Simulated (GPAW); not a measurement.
**CdTe (F-43m): changed settings of a GW run in GPAW**

Aim: change inputs of a GW run on CdTe (F-43m) and see what moves.

Program: GPAW 26.7.0. Level of theory: LDA and many-body steps on it, plane waves. Results are calculated unless marked as measured.

The database entry behind the starting cell differs from later determinations by our own check (an axis about 1.1 % short against later determinations), so it need not match the best structure at ambient conditions.

## 1. Starting point

It takes space group F-43m (No. 216, cubic). The conventional cell has a = 6.410 Å, b = 6.410 Å, c = 6.410 Å, α = 90.00°, β = 90.00°, γ = 90.00°. Nearest to Cd lie 4 Te at 2.78 Å. Nearest to Te lie 4 Cd at 2.78 Å. Farther neighbours and most contacts between anions are not listed.

Structure file:

```xyz
2
Lattice="0.0000 3.2050 3.2050 3.2050 0.0000 3.2050 3.2050 3.2050 0.0000" Properties=species:S:1:pos:R:3 pbc="T T T"
Cd    0.0000    0.0000    0.0000
Te    1.6025    1.6025    1.6025
```

The cell and positions come from the Crystallography Open Database and are kept as given unless a step says otherwise. Spin-orbit coupling is left out unless a step names it.

## 2. Base

This step: GPAW 26.7.0; G0W0 on LDA, plane waves, PAW.

Now the one-shot GW correction: screening in the RPA, then the self-energy of the levels asked for.

run.py

```python
import json
import numpy as np
from gpaw.mpi import world
from gpaw.response.g0w0 import G0W0

gw = G0W0('full.gpw',
    filename='gw',
    kpts=[0],
    bands=(7, 11),
    ecut=150,
    nbands=274,
    integrate_gamma='WS',
    ppa=True)
gw.calculate()
res = {mode: {k: v for k, v in r.items() if k != 'sigma_eskwn'}
       for mode, r in gw.all_results.items()}

if world.rank == 0:
    with open('result.json', 'w') as f:
        json.dump(res, f, default=lambda x: x.tolist())
```

Started as:

```
$ mpirun -n 4 gpaw python run.py
```

Numbers of over 12 decimals in the logs are rounded to 6 here.

The log of the run:

```text
Using integrator: PointIntegrator
FrequencyGridDescriptor(from 0.000+0.000j to 0.000+27.211j eV, 2 points)
Nonperiodic BCs:  [False False False]
Using integrator: PointIntegrator
FrequencyGridDescriptor(from 0.000+0.000j to 0.000+27.211j eV, 2 points)
Nonperiodic BCs:  [False False False]
  ___  _ _ _
 |   || | | |
 | | || | | |
 |__ ||_____|
 |___|

BZ k-points: Symmetries present (total): 24

  [... matrices ...]
64 k-points: 4 x 4 x 4 Monkhorst-Pack grid + [1/8,1/8,1/8]
8 k-points in the irreducible part of the Brillouin zone
       k-points in crystal coordinates                weights
   0:     0.00000000    0.00000000    0.00000000          1/64
   1:     0.25000000    0.25000000    0.00000000          6/64
   2:     0.25000000    0.25000000    0.25000000          8/64
   3:     0.50000000    0.25000000   -0.25000000          6/64
   4:     0.50000000    0.25000000    0.25000000         12/64
   5:     0.50000000    0.50000000    0.00000000          3/64
   6:     0.50000000    0.50000000    0.25000000         24/64
   7:     0.50000000    0.50000000    0.50000000          4/64

Distributing spins, k-points and bands (1 x 1 x 4) over 4 processes
Number of blocks: 1

Quasi particle states:
k-points (IBZ indices): [0]
Band range: (7, 11)
  [... matrices ...]
Computational parameters:
Plane wave cut-off: 150 eV
Number of bands: 274
Coulomb cutoff: None
Broadening: 0.1 eV

fxc modes: GW
Kernel: RPA
Using Godby-Needs plasmon-pole approximation:
  Fitting energy: i*E0, E0 = 1.000 Hartree
Summing all q:

Calculating screened Coulomb potential
No Coulomb truncation
FrequencyGridDescriptor(from 0.000+0.000j to 0.000+27.211j eV, 2 points)
Removing empty qpoint cache files...

Calculating chi0 body with:
    Ground state adapter containing:
    Number of spins: 1
    Number of kpoints: 64
    Number of irreducible kpoints: 8
    Number of completely occupied states: 9
    Number of partially occupied states: 9
    Occupied states memory: 1.8984375 M / cpu

    Linear response parametrization:
    q_c: [0.0, 0.0, 0.0]
    Number of frequency points: 2
    Planewave cutoff: 150.0
    Number of bands: 274
    Number of planewaves: 283
    Broadening (eta): 1e-06
    comm.size: 4
    kncomm.size: 4
    blockcomm.size: 1

    Memory estimate of potentially large arrays:
        chi0_wGG: 2.444122 M / cpu
Integrating chi0 body.

Symmetries of q_c:
    Direct symmetries (Uq -> q): 24
    Indirect symmetries (TUq -> q): 24
In total 48 allowed symmetries.

  [... matrices ...]
8 groups of equivalent kpoints. 87.5% reduction.

Integral kind: response function
Integrating chi0 head and wings.

Symmetries of q_c:
    Direct symmetries (Uq -> q): 24
    Indirect symmetries (TUq -> q): 24
In total 48 allowed symmetries.

  [... matrices ...]
8 groups of equivalent kpoints. 87.5% reduction.

Integral kind: response function wings

Calculating chi0 body with:
    Ground state adapter containing:
    Number of spins: 1
    Number of kpoints: 64
    Number of irreducible kpoints: 8
    Number of completely occupied states: 9
    Number of partially occupied states: 9
    Occupied states memory: 1.8984375 M / cpu

    Linear response parametrization:
[... the further q-points ...]

Results:
f:      Occupation numbers
eps:     KS-eigenvalues [eV]
vxc:     KS vxc [eV]
exx:     Exact exchange [eV]
sigma:   Self-energies [eV]
dsigma:  Self-energy derivatives
Z:       Renormalization factors
qp:      QP-energies [eV]

k-point 0 (0): (0.000, 0.000, 0.000)                GW
band       f     eps     vxc     exx   sigma  dsigma       Z      qp
                                                                   GW
   7   1.000   3.777 -16.571 -18.178   1.232  -0.264   0.791   3.481
   8   1.000   3.777 -16.571 -18.178   1.232  -0.264   0.791   3.481
   9   0.000   4.385 -13.972  -9.625  -3.552  -0.245   0.803   5.024
  10   0.000   8.267 -11.406  -6.804  -4.154  -0.255   0.797   8.624
```

The job ended after 3.7 min (4 MPI ranks of AMD EPYC 7571, shared host; peak memory 1.4 GiB; 15 min of CPU time).

This step gave:

| Property | Result |
| --- | --- |
| G0W0 gap on the points computed | 1.542 eV |
| least direct G0W0 gap on the computed points | 1.542 eV |
| Z at the valence top | 0.7911 |
| Z at the conduction bottom | 0.8033 |
| starting gap on the mesh | 0.6080 eV |
| k of the valence top | 0, 0, 0 |
| k of the conduction bottom | 0, 0, 0 |

The gap on the mesh goes from 0.61 eV to 1.54 eV, a correction of +0.93 eV.

## 3. Low response cutoff

Edit run.py of step 2 so:

```diff
@@ -9,3 +9,3 @@
     bands=(7, 11),
-    ecut=150,
+    ecut=30,
     nbands=274,
```

Started as:

```
$ mpirun -n 4 gpaw python run.py
```

The log of the run:

```text
Using integrator: PointIntegrator
FrequencyGridDescriptor(from 0.000+0.000j to 0.000+27.211j eV, 2 points)
Nonperiodic BCs:  [False False False]
Using integrator: PointIntegrator
FrequencyGridDescriptor(from 0.000+0.000j to 0.000+27.211j eV, 2 points)
Nonperiodic BCs:  [False False False]
  ___  _ _ _
 |   || | | |
 | | || | | |
 |__ ||_____|
 |___|

BZ k-points: Symmetries present (total): 24

  [... matrices ...]
64 k-points: 4 x 4 x 4 Monkhorst-Pack grid + [1/8,1/8,1/8]
8 k-points in the irreducible part of the Brillouin zone
       k-points in crystal coordinates                weights
   0:     0.00000000    0.00000000    0.00000000          1/64
   1:     0.25000000    0.25000000    0.00000000          6/64
   2:     0.25000000    0.25000000    0.25000000          8/64
[...]
6:     0.50000000    0.50000000    0.25000000         24/64
   7:     0.50000000    0.50000000    0.50000000          4/64

Distributing spins, k-points and bands (1 x 1 x 4) over 4 processes
Number of blocks: 1

Quasi particle states:
k-points (IBZ indices): [0]
Band range: (7, 11)
  [... matrices ...]
Computational parameters:
Plane wave cut-off: 30 eV
Number of bands: 274
Coulomb cutoff: None
Broadening: 0.1 eV

fxc modes: GW
Kernel: RPA
Using Godby-Needs plasmon-pole approximation:
  Fitting energy: i*E0, E0 = 1.000 Hartree
Summing all q:

Calculating screened Coulomb potential
No Coulomb truncation
FrequencyGridDescriptor(from 0.000+0.000j to 0.000+27.211j eV, 2 points)
Removing empty qpoint cache files...

Calculating chi0 body with:
    Ground state adapter containing:
    Number of spins: 1
    Number of kpoints: 64
    Number of irreducible kpoints: 8
    Number of completely occupied states: 9
    Number of partially occupied states: 9
    Occupied states memory: 1.8984375 M / cpu

    Linear response parametrization:
    q_c: [0.0, 0.0, 0.0]
    Number of frequency points: 2
    Planewave cutoff: 30.0
    Number of bands: 274
    Number of planewaves: 27
    Broadening (eta): 1e-06
    comm.size: 4
    kncomm.size: 4
    blockcomm.size: 1

    Memory estimate of potentially large arrays:
        chi0_wGG: 0.022247 M / cpu
Integrating chi0 body.

Symmetries of q_c:
    Direct symmetries (Uq -> q): 24
    Indirect symmetries (TUq -> q): 24
In total 48 allowed symmetries.

  [... matrices ...]
8 groups of equivalent kpoints. 87.5% reduction.

Integral kind: response function
Integrating chi0 head and wings.

Symmetries of q_c:
    Direct symmetries (Uq -> q): 24
    Indirect symmetries (TUq -> q): 24
In total 48 allowed symmetries.

  [... matrices ...]
8 groups of equivalent kpoints. 87.5% reduction.

Integral kind: response function wings

Calculating chi0 body with:
    Ground state adapter containing:
    Number of spins: 1
    Number of kpoints: 64
    Number of irreducible kpoints: 8
    Number of completely occupied states: 9
    Number of partially occupied states: 9
    Occupied states memory: 1.8984375 M / cpu

    Linear response parametrization:
[... the further q-points ...]

Results:
f:      Occupation numbers
eps:     KS-eigenvalues [eV]
vxc:     KS vxc [eV]
exx:     Exact exchange [eV]
sigma:   Self-energies [eV]
dsigma:  Self-energy derivatives
Z:       Renormalization factors
qp:      QP-energies [eV]

k-point 0 (0): (0.000, 0.000, 0.000)                GW
band       f     eps     vxc     exx   sigma  dsigma       Z      qp
                                                                   GW
   7   1.000   3.777 -16.571 -18.178   1.813  -0.246   0.802   3.943
   8   1.000   3.777 -16.571 -18.178   1.813  -0.246   0.802   3.943
   9   0.000   4.385 -13.972  -9.625  -3.185  -0.236   0.809   5.326
  10   0.000   8.267 -11.406  -6.804  -3.794  -0.247   0.802   8.915
```

Elapsed: 1.7 min, on 4 MPI ranks; peak memory 1.4 GiB; 6.7 min of CPU time.

Numbers from this step:

```yaml
g0w0_gap_on_the_points_computed: 1.383 eV
least_direct_g0w0_gap_on_the_computed_points: 1.383 eV
z_at_the_valence_top: 0.8024
z_at_the_conduction_bottom: 0.8092
starting_gap_on_the_mesh: 0.6080 eV
k_of_the_valence_top: 0, 0, 0
k_of_the_conduction_bottom: 0, 0, 0
```

## 4. Fit frequency of the plasmon pole

Edit run.py of step 3 so:

```diff
@@ -9,6 +9,7 @@
     bands=(7, 11),
-    ecut=30,
+    ecut=150,
     nbands=274,
     integrate_gamma='WS',
-    ppa=True)
+    ppa=True,
+    E0=5.0)
 gw.calculate()
```

Started as:

```
$ mpirun -n 4 gpaw python run.py
```

The log of the run:

```text
Using integrator: PointIntegrator
FrequencyGridDescriptor(from 0.000+0.000j to 0.000+5.000j eV, 2 points)
Nonperiodic BCs:  [False False False]
Using integrator: PointIntegrator
FrequencyGridDescriptor(from 0.000+0.000j to 0.000+5.000j eV, 2 points)
Nonperiodic BCs:  [False False False]
  ___  _ _ _
 |   || | | |
 | | || | | |
 |__ ||_____|
 |___|

BZ k-points: Symmetries present (total): 24

  [... matrices ...]
64 k-points: 4 x 4 x 4 Monkhorst-Pack grid + [1/8,1/8,1/8]
8 k-points in the irreducible part of the Brillouin zone
[...]
Results:
f:      Occupation numbers
eps:     KS-eigenvalues [eV]
vxc:     KS vxc [eV]
exx:     Exact exchange [eV]
sigma:   Self-energies [eV]
dsigma:  Self-energy derivatives
Z:       Renormalization factors
qp:      QP-energies [eV]

k-point 0 (0): (0.000, 0.000, 0.000)                GW
band       f     eps     vxc     exx   sigma  dsigma       Z      qp
                                                                   GW
   7   1.000   3.777 -16.571 -18.178   1.492  -0.339   0.747   3.692
   8   1.000   3.777 -16.571 -18.178   1.492  -0.339   0.747   3.692
   9   0.000   4.385 -13.972  -9.625  -3.218  -0.310   0.763   5.247
  10   0.000   8.267 -11.406  -6.804  -3.908  -0.330   0.752   8.789
```

It took 3.4 min on 4 MPI ranks; peak memory 1.4 GiB; 14 min of CPU time.

This step gave:

- G0W0 gap on the points computed: 1.554 eV
- least direct G0W0 gap on the computed points: 1.554 eV
- starting gap on the mesh: 0.6080 eV
- k of the valence top: 0, 0, 0
- k of the conduction bottom: 0, 0, 0

Against G0W0 in GPAW (4×4×4 mesh, 274 bands, screening to 150 eV, Godby-Needs plasmon pole), the gap moves by +0.012 eV.

## 5. Treatment of q = 0

Edit run.py of step 4 so:

```diff
@@ -11,5 +11,4 @@
     nbands=274,
-    integrate_gamma='WS',
-    ppa=True,
-    E0=5.0)
+    integrate_gamma='reciprocal',
+    ppa=True)
 gw.calculate()
```

Started as:

```
$ mpirun -n 4 gpaw python run.py
```

The log of the run:

```text
Using integrator: PointIntegrator
FrequencyGridDescriptor(from 0.000+0.000j to 0.000+27.211j eV, 2 points)
Nonperiodic BCs:  [False False False]
Using integrator: PointIntegrator
FrequencyGridDescriptor(from 0.000+0.000j to 0.000+27.211j eV, 2 points)
Nonperiodic BCs:  [False False False]
  ___  _ _ _
 |   || | | |
 | | || | | |
 |__ ||_____|
 |___|

BZ k-points: Symmetries present (total): 24

  [... matrices ...]
64 k-points: 4 x 4 x 4 Monkhorst-Pack grid + [1/8,1/8,1/8]
8 k-points in the irreducible part of the Brillouin zone
[...]
Results:
f:      Occupation numbers
eps:     KS-eigenvalues [eV]
vxc:     KS vxc [eV]
exx:     Exact exchange [eV]
sigma:   Self-energies [eV]
dsigma:  Self-energy derivatives
Z:       Renormalization factors
qp:      QP-energies [eV]

k-point 0 (0): (0.000, 0.000, 0.000)                GW
band       f     eps     vxc     exx   sigma  dsigma       Z      qp
                                                                   GW
   7   1.000   3.777 -16.571 -18.178   1.072  -0.251   0.799   3.351
   8   1.000   3.777 -16.571 -18.178   1.073  -0.251   0.799   3.351
   9   0.000   4.385 -13.972  -9.625  -3.429  -0.233   0.811   5.130
  10   0.000   8.267 -11.406  -6.804  -3.951  -0.242   0.805   8.792
```

Run time: 3.6 min. Hardware: 4 MPI ranks; peak memory 1.5 GiB; 14 min of CPU time.

Numbers from this step:

| Property | Result |
| --- | --- |
| G0W0 gap on the points computed | 1.779 eV |
| least direct G0W0 gap on the computed points | 1.779 eV |
| starting gap on the mesh | 0.6080 eV |
| k of the valence top | 0, 0, 0 |
| k of the conduction bottom | 0, 0, 0 |

Against G0W0 in GPAW (4×4×4 mesh, 274 bands, screening to 150 eV, Godby-Needs plasmon pole), the gap moves by +0.236 eV.

## 6. Wider window of levels

Edit run.py of step 5 so:

```diff
@@ -8,6 +8,6 @@
     kpts=[0],
-    bands=(7, 11),
+    bands=(3, 13),
     ecut=150,
     nbands=274,
-    integrate_gamma='reciprocal',
+    integrate_gamma='WS',
     ppa=True)
```

Started as:

```
$ mpirun -n 4 gpaw python run.py
```

The log of the run:

```text
Using integrator: PointIntegrator
FrequencyGridDescriptor(from 0.000+0.000j to 0.000+27.211j eV, 2 points)
Nonperiodic BCs:  [False False False]
Using integrator: PointIntegrator
FrequencyGridDescriptor(from 0.000+0.000j to 0.000+27.211j eV, 2 points)
Nonperiodic BCs:  [False False False]
  ___  _ _ _
 |   || | | |
 | | || | | |
 |__ ||_____|
 |___|

BZ k-points: Symmetries present (total): 24

  [... matrices ...]
64 k-points: 4 x 4 x 4 Monkhorst-Pack grid + [1/8,1/8,1/8]
8 k-points in the irreducible part of the Brillouin zone
[...]
sigma:   Self-energies [eV]
dsigma:  Self-energy derivatives
Z:       Renormalization factors
qp:      QP-energies [eV]

k-point 0 (0): (0.000, 0.000, 0.000)                GW
band       f     eps     vxc     exx   sigma  dsigma       Z      qp
                                                                   GW
   3   1.000  -4.573 -29.521 -37.027   6.191  -0.374   0.728  -5.530
   4   1.000  -4.280 -30.637 -38.154   6.180  -0.364   0.733  -5.261
   5   1.000  -4.280 -30.637 -38.154   6.180  -0.364   0.733  -5.261
[...]
11   0.000   8.267 -11.406  -6.804  -4.154  -0.255   0.797   8.624
  12   0.000   8.267 -11.406  -6.804  -4.154  -0.255   0.797   8.624
```

Run time: 6.4 min. Hardware: 4 MPI ranks; peak memory 1.4 GiB.

Numbers from this step:

```yaml
g0w0_gap_on_the_points_computed: 1.542 eV
least_direct_g0w0_gap_on_the_computed_points: 1.542 eV
starting_gap_on_the_mesh: 0.6080 eV
k_of_the_valence_top: 0, 0, 0
k_of_the_conduction_bottom: 0, 0, 0
```

Against G0W0 in GPAW (4×4×4 mesh, 274 bands, screening to 150 eV, Godby-Needs plasmon pole), the gap moves by +0.000 eV.

(Part 1 of 2 ends here.)

[Paths, hosts, dates, memory and timing lines, banners, echoed tables and standing remarks are left out of the program output.]

[Logs are printed without paths, hosts, clocks, repeated set-up lines and the standing remarks that a program may print on its own settings, such as how far it seeks lower states.]

[Runs of the session that timed out or met a known fault of the program may be left out.]

[Hosts, paths, dates, database ids (printed as entryN), source tags and the programs' standing remarks are cut or masked in the printed files.]
